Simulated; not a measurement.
# Cost against accuracy in the optics of Te2W (model structure), part 2 of 2

Settings are changed, step by step, from a base run on Te2W (model structure). The cell was made here by substitution or stacking, whether or not such a phase is known.

DFT, PBE, plane-wave PAW, default files, scalar-relativistic, independent-particle optical response without local fields.

So far. Step 4 (Open boundary along the normal): The static polarisability stays at 10.2 Å, the least direct gap stays at 1.06 eV, the onset stays at 1.06 eV and the strongest peak stays at 3.70 eV, at 2.1 times the base run's time. Step 5 (Line width, 0.3 eV): The static polarisability goes from 10.2 to 10.3 Å, the least direct gap stays at 1.06 eV, the onset stays at 1.06 eV and the strongest peak goes from 3.70 to 3.65 eV, at about the same cost.

### Step 7. Settings drawn wide (continued)

The absorbance of the free sheet has structure finer than the step of the table below, so its rows give means over 0.5 eV, whole bins alone (the curve runs from 0 to 10 eV). Peaks (eV: height): base run 2.00: 16.6, 3.70: 24.0, 5.35: 23.6, 8.55: 17.9; settings drawn wide 2.00: 16.6, 3.70: 24.0, 5.35: 23.6, 8.55: 17.9.

The runs together. Table of absorbance of the free sheet by photon energy; means over each step:

| photon energy (eV) | base run (%) | settings drawn wide (%) |
| --- | --- | --- |
| 0.5 | 0 | 0 |
| 1.0 | 1.48 | 1.48 |
| 1.5 | 3.87 | 3.87 |
| 2.0 | 13.6 | 13.6 |
| 2.5 | 10.9 | 10.9 |
| 3.0 | 16.1 | 16.1 |
| 3.5 | 22.5 | 22.5 |
| 4.0 | 20.7 | 20.7 |
| 4.5 | 15.5 | 15.5 |
| 5.0 | 16.1 | 16.1 |
| 5.5 | 18.8 | 18.8 |
| 6.0 | 8.21 | 8.21 |
| 6.5 | 8.91 | 8.91 |
| 7.0 | 9.71 | 9.71 |
| 7.5 | 8.80 | 8.80 |
| 8.0 | 13.3 | 13.3 |
| 8.5 | 16.3 | 16.3 |
| 9.0 | 15.6 | 15.6 |
| 9.5 | 12.8 | 12.8 |

The static polarisability stays at 10.2 Å, the least direct gap stays at 1.06 eV, the onset stays at 1.06 eV and the strongest peak stays at 3.70 eV, at about the same cost.

### Step 8. Sum at the mesh points, 26×26×1

How good is the plain sum over mesh points?

File input.yaml:

```yaml
crystal:
  lattice:
    - [3.5581771728, 5.7e-09, 0.0]
    - [5.3372657542, 3.0814718314, 0.0]
    - [0.0, 0.0, 18.63]
  atoms:
    - { symbol: W, position: [0.0, 0.6666666667, 0.5] }
    - { symbol: Te, position: [0.0, 0.0, 0.5973538059] }
    - { symbol: Te, position: [0.0, 0.0, 0.4026461941] }
kpoints:
  mp_grid: { grid: [15, 15, 1] }
scf:
  occupations: { method: fixed }
hamiltonian:
  xc: pbe
  pseudopotentials: { kind: paw }
output:
  optics:
    e_range: [0, 10]
    de: 0.05
    sigma: 0.1
    nscf_kmesh: { grid: [26, 26, 1] }
    kdotp_interpolation: "off"
    bands: { spectra_wanted_up_to: 10 }
```

The run is started by

```bash
> dft run input.yaml --threads 4 --pin off --max-ram 8192MiB --backend cpu --events-out ev --progress --plain --runs-dir out
```

Numbers of over 12 decimals in the logs are rounded to 6 here.

Output:

```text
[...]
Crystal: 3 atoms, lattice volume = 204.267 Å³
Basis set: ecut = 420 eV, 3957 PW (Γ)
Bands: 28, of which v1, the nominal top of the filled ones, is band 23 counted from 1 (22 counted from 0)
[...]
k-points: 27 of 225 (time reversal used)
[...]
SCF 1 converged in 10 iterations: F = -24344.933829 eV  dr2 = 2.46e-12
[...]
SCF converged after 10 iterations
Free energy (F): -24344.933829 eV
[...]
Fermi energy:    1.756861 eV
[...]
(head of the table of spectra)
# eps_inf(xx yy zz) = 7.907008 7.907008 4.336973
# eps_inf_bands = all
# eps_inf_summed_bands(xx yy zz) = 7.840237 7.840237 4.274292
# eps_inf_completed(xx yy zz) = 7.907008 7.907008 4.336973
# k_sum = mesh_points (output.optics.kdotp_interpolation: off)
# eps_inf_relative_error = 0.0010
# f_sum_n_eff(xx yy zz) = 23.914709 23.914709 24.313873 of n_electrons = 46.000000
# f_sum_n_eff_momentum_only(xx yy zz) = 17.981790 17.981790 18.268760
# n_bands = 50
# n_bands_set_by = photon_energy
# valid_up_to_ev = 13.399558
# evaluated_top_ev = 90.250000
# all_electron_strengths = true
# band_completion = completed
# lanczos_steps = 9
# wanted_up_to_ev = 10.000000
```

It took 35 s on 4 threads of Arm Neoverse V2, shared host; peak memory 1.2 GiB.

Read-outs, printed or worked out from the files:

```
least direct gap on the mesh : 1.104 eV
spectra valid up to          : 13.40 eV
```

The sum runs over mesh points 0.14 Å⁻¹ apart with no interpolation, so peaks are partly noise of the mesh and static values carry its error.

The runs together. Table of absorbance of the free sheet by photon energy; read off at these points:

| photon energy (eV) | base run (%) | sum at the mesh points, 26×26×1 (%) |
| --- | --- | --- |
| 0.750 | 0 | 0 |
| 1.000 | 0.745 | 0.788 |
| 1.250 | 3.82 | 4.25 |
| 1.500 | 3.68 | 4.09 |
| 1.750 | 5.31 | 5.27 |
| 2.000 | 16.6 | 16.5 |
| 2.250 | 13.7 | 13.5 |
| 2.500 | 12.1 | 12.0 |
| 2.750 | 8.06 | 7.74 |
| 3.000 | 17.0 | 16.1 |
| 3.250 | 21.9 | 21.8 |
| 3.500 | 22.1 | 22.1 |
| 3.650 | 23.6 | 23.5 |
| 3.700 | 24.0 | 23.3 |
| 3.750 | 23.5 | 22.9 |
| 4.000 | 22.4 | 22.7 |
| 4.250 | 16.9 | 17.2 |
| 4.500 | 14.5 | 14.8 |
| 4.750 | 16.9 | 15.9 |
| 5.000 | 14.9 | 14.4 |
| 5.250 | 21.2 | 21.3 |
| 5.350 | 23.6 | 23.4 |
| 5.500 | 19.7 | 19.6 |
| 5.750 | 11.3 | 10.9 |
| 6.000 | 7.10 | 7.39 |
| 6.250 | 7.44 | 6.84 |
| 6.500 | 8.87 | 8.60 |
| 6.750 | 10.8 | 10.2 |
| 7.000 | 9.52 | 8.99 |
| 7.250 | 8.29 | 9.15 |
| 7.500 | 8.74 | 9.07 |
| 7.750 | 9.88 | 10.1 |
| 8.000 | 12.3 | 13.2 |
| 8.250 | 16.5 | 16.5 |
| 8.500 | 17.1 | 16.7 |
| 8.550 | 17.9 | 17.6 |
| 8.750 | 15.0 | 15.0 |
| 9.000 | 16.3 | 16.0 |
| 9.250 | 14.1 | 14.5 |
| 9.500 | 12.2 | 12.6 |
| 9.750 | 11.8 | 10.4 |
| 10.000 | 9.97 | 11.0 |

The static polarisability stays at 10.2 Å and the least direct gap goes from 1.06 to 1.10 eV, in 68 % of the base run's time.

### Step 9. Cost and result

Missteps, static runs and runs along another axis are left out of this table.

Times are for 4 threads of Arm Neoverse V2, shared host. Results by setting:

| no. | run | least direct gap on the mesh (eV) | static polarisability along x (Å) | time | memory (GiB) |
| --- | --- | --- | --- | --- | --- |
| 1 | spectrum | 1.062 | 10.24 | 52 s | 1.6 |
| 2 | open boundary along the normal | 1.062 | 10.24 | 1.8 min | 2.4 |
| 3 | line width, 0.3 eV | 1.062 | 10.32 | 51 s | 1.6 |
| 4 | settings drawn wide | 1.062 | 10.24 | 52 s | 1.6 |
| 5 | sum at the mesh points, 26×26×1 (k not converged) | 1.104 | 10.24 | 35 s | 1.2 |

### Step 10. Summary of results

* static polarisability along x: 10.2 Å
* onset (0.5 % absorbance, or the direct gap if higher): 1.06 eV
* strongest absorbance peak: 3.70 eV
* peak absorbance: 24.0 %

**Reading.** The static polarisability changes by under 1 % in “line width, 0.3 eV”, “sum at the mesh points, 26×26×1”, “open boundary along the normal” and “settings drawn wide”. Lines 0.1 eV wide carry a tail of absorption under the direct gap, past the threshold already at 0.98 eV. Across the runs of step 9 the least direct gap on the mesh runs from 1.06 eV (open boundary along the normal) to 1.10 eV (sum at the mesh points, 26×26×1 (k not converged)), while the wall time spans a factor of 3.0. Excitons and phonon-assisted transitions are missing, and so are local fields; PBE gaps are as a rule too small, which pulls the onset down and the polarisability up. In the base run ε includes the program's bounded estimate of what the bands above those summed add. Spin-orbit coupling is left out although heavy atoms are present. In the base run the cell is 18.6 Å high, and the in-plane polarisability is (ε − 1) times that height over 4π; a run in another cell uses its own height. Besides steps told in other documents, this task had 1 step that the program refused or didn't finish; those not told in a step above aren't shown.

[Logs are printed without paths, hosts, clocks, repeated set-up lines and the standing remarks that a program may print on its own settings, such as how far it seeks lower states.]

[Hosts, paths, dates, database ids (printed as entryN), source tags and the programs' standing remarks are cut or masked in the printed files.]
